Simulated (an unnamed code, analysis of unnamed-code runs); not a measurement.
# A hop of S in MgIn2S4 (Fd-3m), charge +2, part 3 of 3

Aim: the barrier of one jump in MgIn2S4 (Fd-3m) at charge +2: V_S hop (3.6 Å). The model is a cell of 56 host atoms with 1 S taken out; S is the atom that moves.

unnamed code; plane-wave PAW DFT, PBEsol; nudged elastic band between two relaxed defect structures at fixed charge in a uniform background.

So far, barrier forward (eV): step 4 (nudged elastic band, charge +2) 1.38.

### Step 5. Single point at the start point, PBEsol, denser k-mesh

Three single points on a mesh of more k-points (start, top, end) test the sampling. The start is shown; top and end are run alike.

This step: plane-wave PAW DFT, PBEsol; single point of a defect supercell on a structure of the PBEsol path.

The input, qp2.start.mesh/input.yaml:

```yaml
crystal:
  lattice:
    - [10.75817517, 0.0, 0.0]
    - [0.0, 10.75817517, 0.0]
    - [0.0, 0.0, 10.75817517]
  atoms:
    - { symbol: Mg, position: [-0.00213464, -0.00212531, 0.50055494] }
    - { symbol: Mg, position: [-0.00160688, 0.49884913, 0.00140781] }
[... 5 atom lines left out ...]
    - { symbol: Mg, position: [0.75370216, 0.75385533, 0.74047585] }
[... 3 atom lines left out ...]
    - { symbol: In, position: [0.62732291, 0.62747385, 0.09253014] }
[... 3 atom lines left out ...]
    - { symbol: In, position: [0.87521406, 0.87533277, 0.12442107] }
[... 3 atom lines left out ...]
    - { symbol: In, position: [0.90658857, 0.62677224, 0.37230303] }
[... 3 atom lines left out ...]
    - { symbol: In, position: [0.62666109, 0.90666279, 0.37229021] }
[... 3 atom lines left out ...]
    - { symbol: S, position: [0.8860756, 0.61684806, 0.61105099] }
[... 3 atom lines left out ...]
    - { symbol: S, position: [0.86067291, 0.8607561, 0.36936746] }
[... 3 atom lines left out ...]
    - { symbol: S, position: [0.86138738, 0.63075422, 0.13791839] }
[... 6 atom lines left out ...]
    - { symbol: S, position: [0.88595939, 0.3884893, 0.38201403] }
[... 4 atom lines left out ...]
    - { symbol: S, position: [0.63069773, 0.86149069, 0.13790148] }
[... 6 atom lines left out ...]
    - { symbol: S, position: [0.61674164, 0.88624874, 0.6110488] }
total_charge: 2
basis:
  ecutwfc: 420
  xc_grid: 2
hamiltonian:
  xc: pbesol
kpoints:
  mp_grid: { grid: [2, 2, 2], shift: [0.5, 0.5, 0.5] }
scf:
  occupations: { method: fixed }
  max_iter: 150
output:
  forces: true
  eigenvalues: true
checkpoint:
  write: "../qp2.start.mesh.run"
  compress: false
  write_wavefunctions: false
  write_every: 100000
```

Command:

```bash
> dft run input.yaml --threads 32 --pin off --max-ram 84787MiB --backend cuda --events-out ev --progress --plain --runs-dir out --max-vram 78GiB
```

Numbers of over 12 decimals in the logs are rounded to 6 here.

Output:

```text
[...]
Crystal: 55 atoms, lattice volume = 1245.133 Å³
Basis set: ecut = 420 eV, 24303 PW (Γ), exchange–correlation on 144×144×144 points (8 copies of the dense FFT grid, shifted against one another)
Bands: 291, of which v1, the nominal top of the filled ones, is band 236 counted from 1 (235 counted from 0)
Symmetry: 1 space group operations
[...]
k-points: 4 of 8 (time reversal used)
[...]
SCF iter   1: F=—  HF=-131194.516890 eV  |F-HF|=—  |Δ(HF+E_count)|=         —  Δρ=7.66e-3  dr2=1.55e0  ethr=1.77e-3  ⟨swp⟩=5.0  Hψ=3717  notcnv=0  defer=207
[...]
SCF iter   3: F=—  HF=-131194.020250 eV  |F-HF|=—  |Δ(HF+E_count)|=   4.67e-2  Δρ=8.70e-4  dr2=1.45e-2  ethr=2.92e-5  ⟨swp⟩=3.0  Hψ=1345  notcnv=0  defer=140
automatic band count: iteration 3 solves 273 bands in place of 291: the levels show a gap, and the empty bands left out lie too high to hold charge; the band table lists the bands solved (type scf.n_extra_bands for more)
SCF iter   4: F=—  HF=-131194.017428 eV  |F-HF|=—  |Δ(HF+E_count)|=   2.82e-3  Δρ=1.96e-4  dr2=1.26e-3  ethr=3.08e-6  ⟨swp⟩=3.0  Hψ=1916  notcnv=0  defer=140
[...]
SCF iter   8: F=—  HF=-131194.017665 eV  |F-HF|=—  |Δ(HF+E_count)|=   1.61e-5  Δρ=6.09e-6  dr2=1.19e-6  ethr=1.18e-9  ⟨swp⟩=3.0  Hψ=1939  notcnv=0  defer=136
[...]
SCF 1 converged in 10 iterations: F = -131194.017666 eV  dr2 = 1.31e-8
[...]
SCF converged after 10 iterations
[...]
```

Wall time 2.4 s (1 × NVIDIA GB200 with 32 threads of Arm Neoverse V2, shared host); peak memory 1.3 GiB; 4.9 s of CPU time.

Read from the output:

- free energy: -131194.0177 eV

### Step 6. Barrier from single points, PBEsol, denser k-mesh

Analysis of the runs above: barrier from PBEsol single points on the PBEsol path.

It gives:

```
barrier forward  : 1.453 eV
barrier backward : 1.453 eV
end less start   : 2.17e-5 eV
```

This gives 1.453 eV against the band's 1.378 eV (backward 1.453 against 1.374 eV). This mesh holds only the band's own point and its sign variants, so it tests the average over those and no finer sampling.

### Step 7. Single point at the start point, LDA

Three single points with LDA show how much the barrier depends on that choice; lattice and path are kept. The start is shown; top and end are run alike.

This step: plane-wave PAW DFT, LDA; single point of a defect supercell on a structure of the PBEsol path.

qp2.start.lda/input.yaml, as its differences from qp2.start.mesh/input.yaml of step 5:

```diff
@@ -35,5 +35,5 @@
 hamiltonian:
-  xc: pbesol
+  xc: lda
 kpoints:
-  mp_grid: { grid: [2, 2, 2], shift: [0.5, 0.5, 0.5] }
+  mp_grid: { grid: [1, 1, 1], shift: [0.25, 0.25, 0.25] }
 scf:
@@ -45,3 +45,3 @@
 checkpoint:
-  write: "../qp2.start.mesh.run"
+  write: "../qp2.start.lda.run"
   compress: false
```

Output:

```text
[...]
Crystal: 55 atoms, lattice volume = 1245.133 Å³
Basis set: ecut = 420 eV, 24303 PW (Γ), exchange–correlation on 144×144×144 points (8 copies of the dense FFT grid, shifted against one another)
Bands: 291, of which v1, the nominal top of the filled ones, is band 236 counted from 1 (235 counted from 0)
Symmetry: 1 space group operations
[...]
k-points: 1
[...]
SCF iter   1: F=—  HF=-129542.492221 eV  |F-HF|=—  |Δ(HF+E_count)|=         —  Δρ=7.79e-3  dr2=1.72e0  ethr=1.77e-3  ⟨swp⟩=5.0  Hψ=891  notcnv=0  defer=51
[...]
SCF iter   9: F=-129541.947187 eV  HF=-129541.947187 eV  |F-HF|=3.47e-8  |Δ(HF+E_count)|=   1.12e-7  Δρ=1.59e-6  dr2=7.70e-8  ethr=2.12e-11  ⟨swp⟩=14.0  Hψ=1678  notcnv=0
SCF 1 converged in 9 iterations: F = -129541.947187 eV  dr2 = 7.70e-8
[...]
SCF converged after 9 iterations
Free energy (F): -129541.947187 eV
[...]
Internal energy: -129541.947187 eV  (E = F + TS)
E sigma→0 (E₀):  -129541.947187 eV
Fermi energy:    5.501619 eV
[...]
--- Forces (eV/Å), atoms counted from 1 ---
  atom   1  Mg     0.00604622     0.01114968    -0.00014484
  atom   2  Mg    -0.00430839    -0.00126411     0.00511551
  [... 5 atoms left out ...]
  atom   8  Mg    -0.01626028    -0.01686606     0.00223301
  [... 3 atoms left out ...]
  atom  12  In     0.00800096    -0.00009149    -0.07490926
  [... 3 atoms left out ...]
  atom  16  In    -0.00510655    -0.00768215     0.00616135
  [... 3 atoms left out ...]
  atom  20  In     0.07417698    -0.00064526    -0.00610806
  [... 3 atoms left out ...]
  atom  24  In     0.00393325     0.07907089    -0.00238815
  [... 3 atoms left out ...]
  atom  28  S      0.06444651    -0.03545034    -0.02673844
  [... 3 atoms left out ...]
  atom  32  S     -0.02742323    -0.02608013    -0.03787860
  [... 3 atoms left out ...]
  atom  36  S     -0.02381593     0.03867995     0.01652479
  [... 11 atoms left out ...]
  atom  48  S      0.03364455    -0.02421335     0.01958824
  [... 6 atoms left out ...]
  atom  55  S     -0.03688145     0.06104962    -0.02554988
  max |Σ_I F_I| component: 4.05e-5 eV/Å
--- Band table (eV) ---
[...]
```

Wall time 1.6 s (1 × NVIDIA GB200 with 32 threads); peak memory 1.3 GiB.

Read from the output:

| Property | Result |
| --- | --- |
| free energy | -129541.9472 eV |

### Step 8. Barrier from single points, LDA

Analysis of the runs above: barrier from LDA single points on the PBEsol path.

It gives:

```
barrier forward  : 1.362 eV
barrier backward : 1.363 eV
end less start   : -0.001630 eV
```

This gives 1.362 eV against the band's 1.378 eV.

### Step 9. Outcome

```yaml
barrier_forward: 1.38 eV (in doubt, see below)
barrier_backward: 1.37 eV
end_less_start: 0.00 eV
hop_length: 3.43 Å
band_iterations_as_the_log_counts_them: 31
barrier_from_single_points_pbesol_denser_k_mesh: 1.45 eV (in doubt, see below)
barrier_from_single_points_lda: 1.36 eV (in doubt, see below)
```

In words: The top of the band lies 1.38 eV above the start and 1.37 eV above the end, which are alike in energy and neighbours. In at least one step between neighbouring images a covalent bond changes partner or an atom goes far. The images sample such a step coarsely, so the top may lie higher. On the mesh of more k-points the top lies 1.45 eV above the start and 1.45 eV above the end, so the band's own sampling is not converged. Across functionals on this path (PBEsol 1.378 and LDA 1.362 eV) the forward values spread by 0.017 eV. The order of the top as a saddle was not checked for all atoms, so a bent path could be lower. No image-charge correction is applied; it largely cancels along a path if the charge stays localised alike. Limits: one k-point off the zone centre stands for the whole zone; spin–orbit coupling, which can matter with heavy atoms, is left out.

[Logs are printed without paths, hosts, clocks, repeated set-up lines and the standing remarks that a program may print on its own settings, such as how far it seeks lower states.]

[Hosts, paths, dates, database ids (printed as entryN), source tags and the programs' standing remarks are cut or masked in the printed files.]
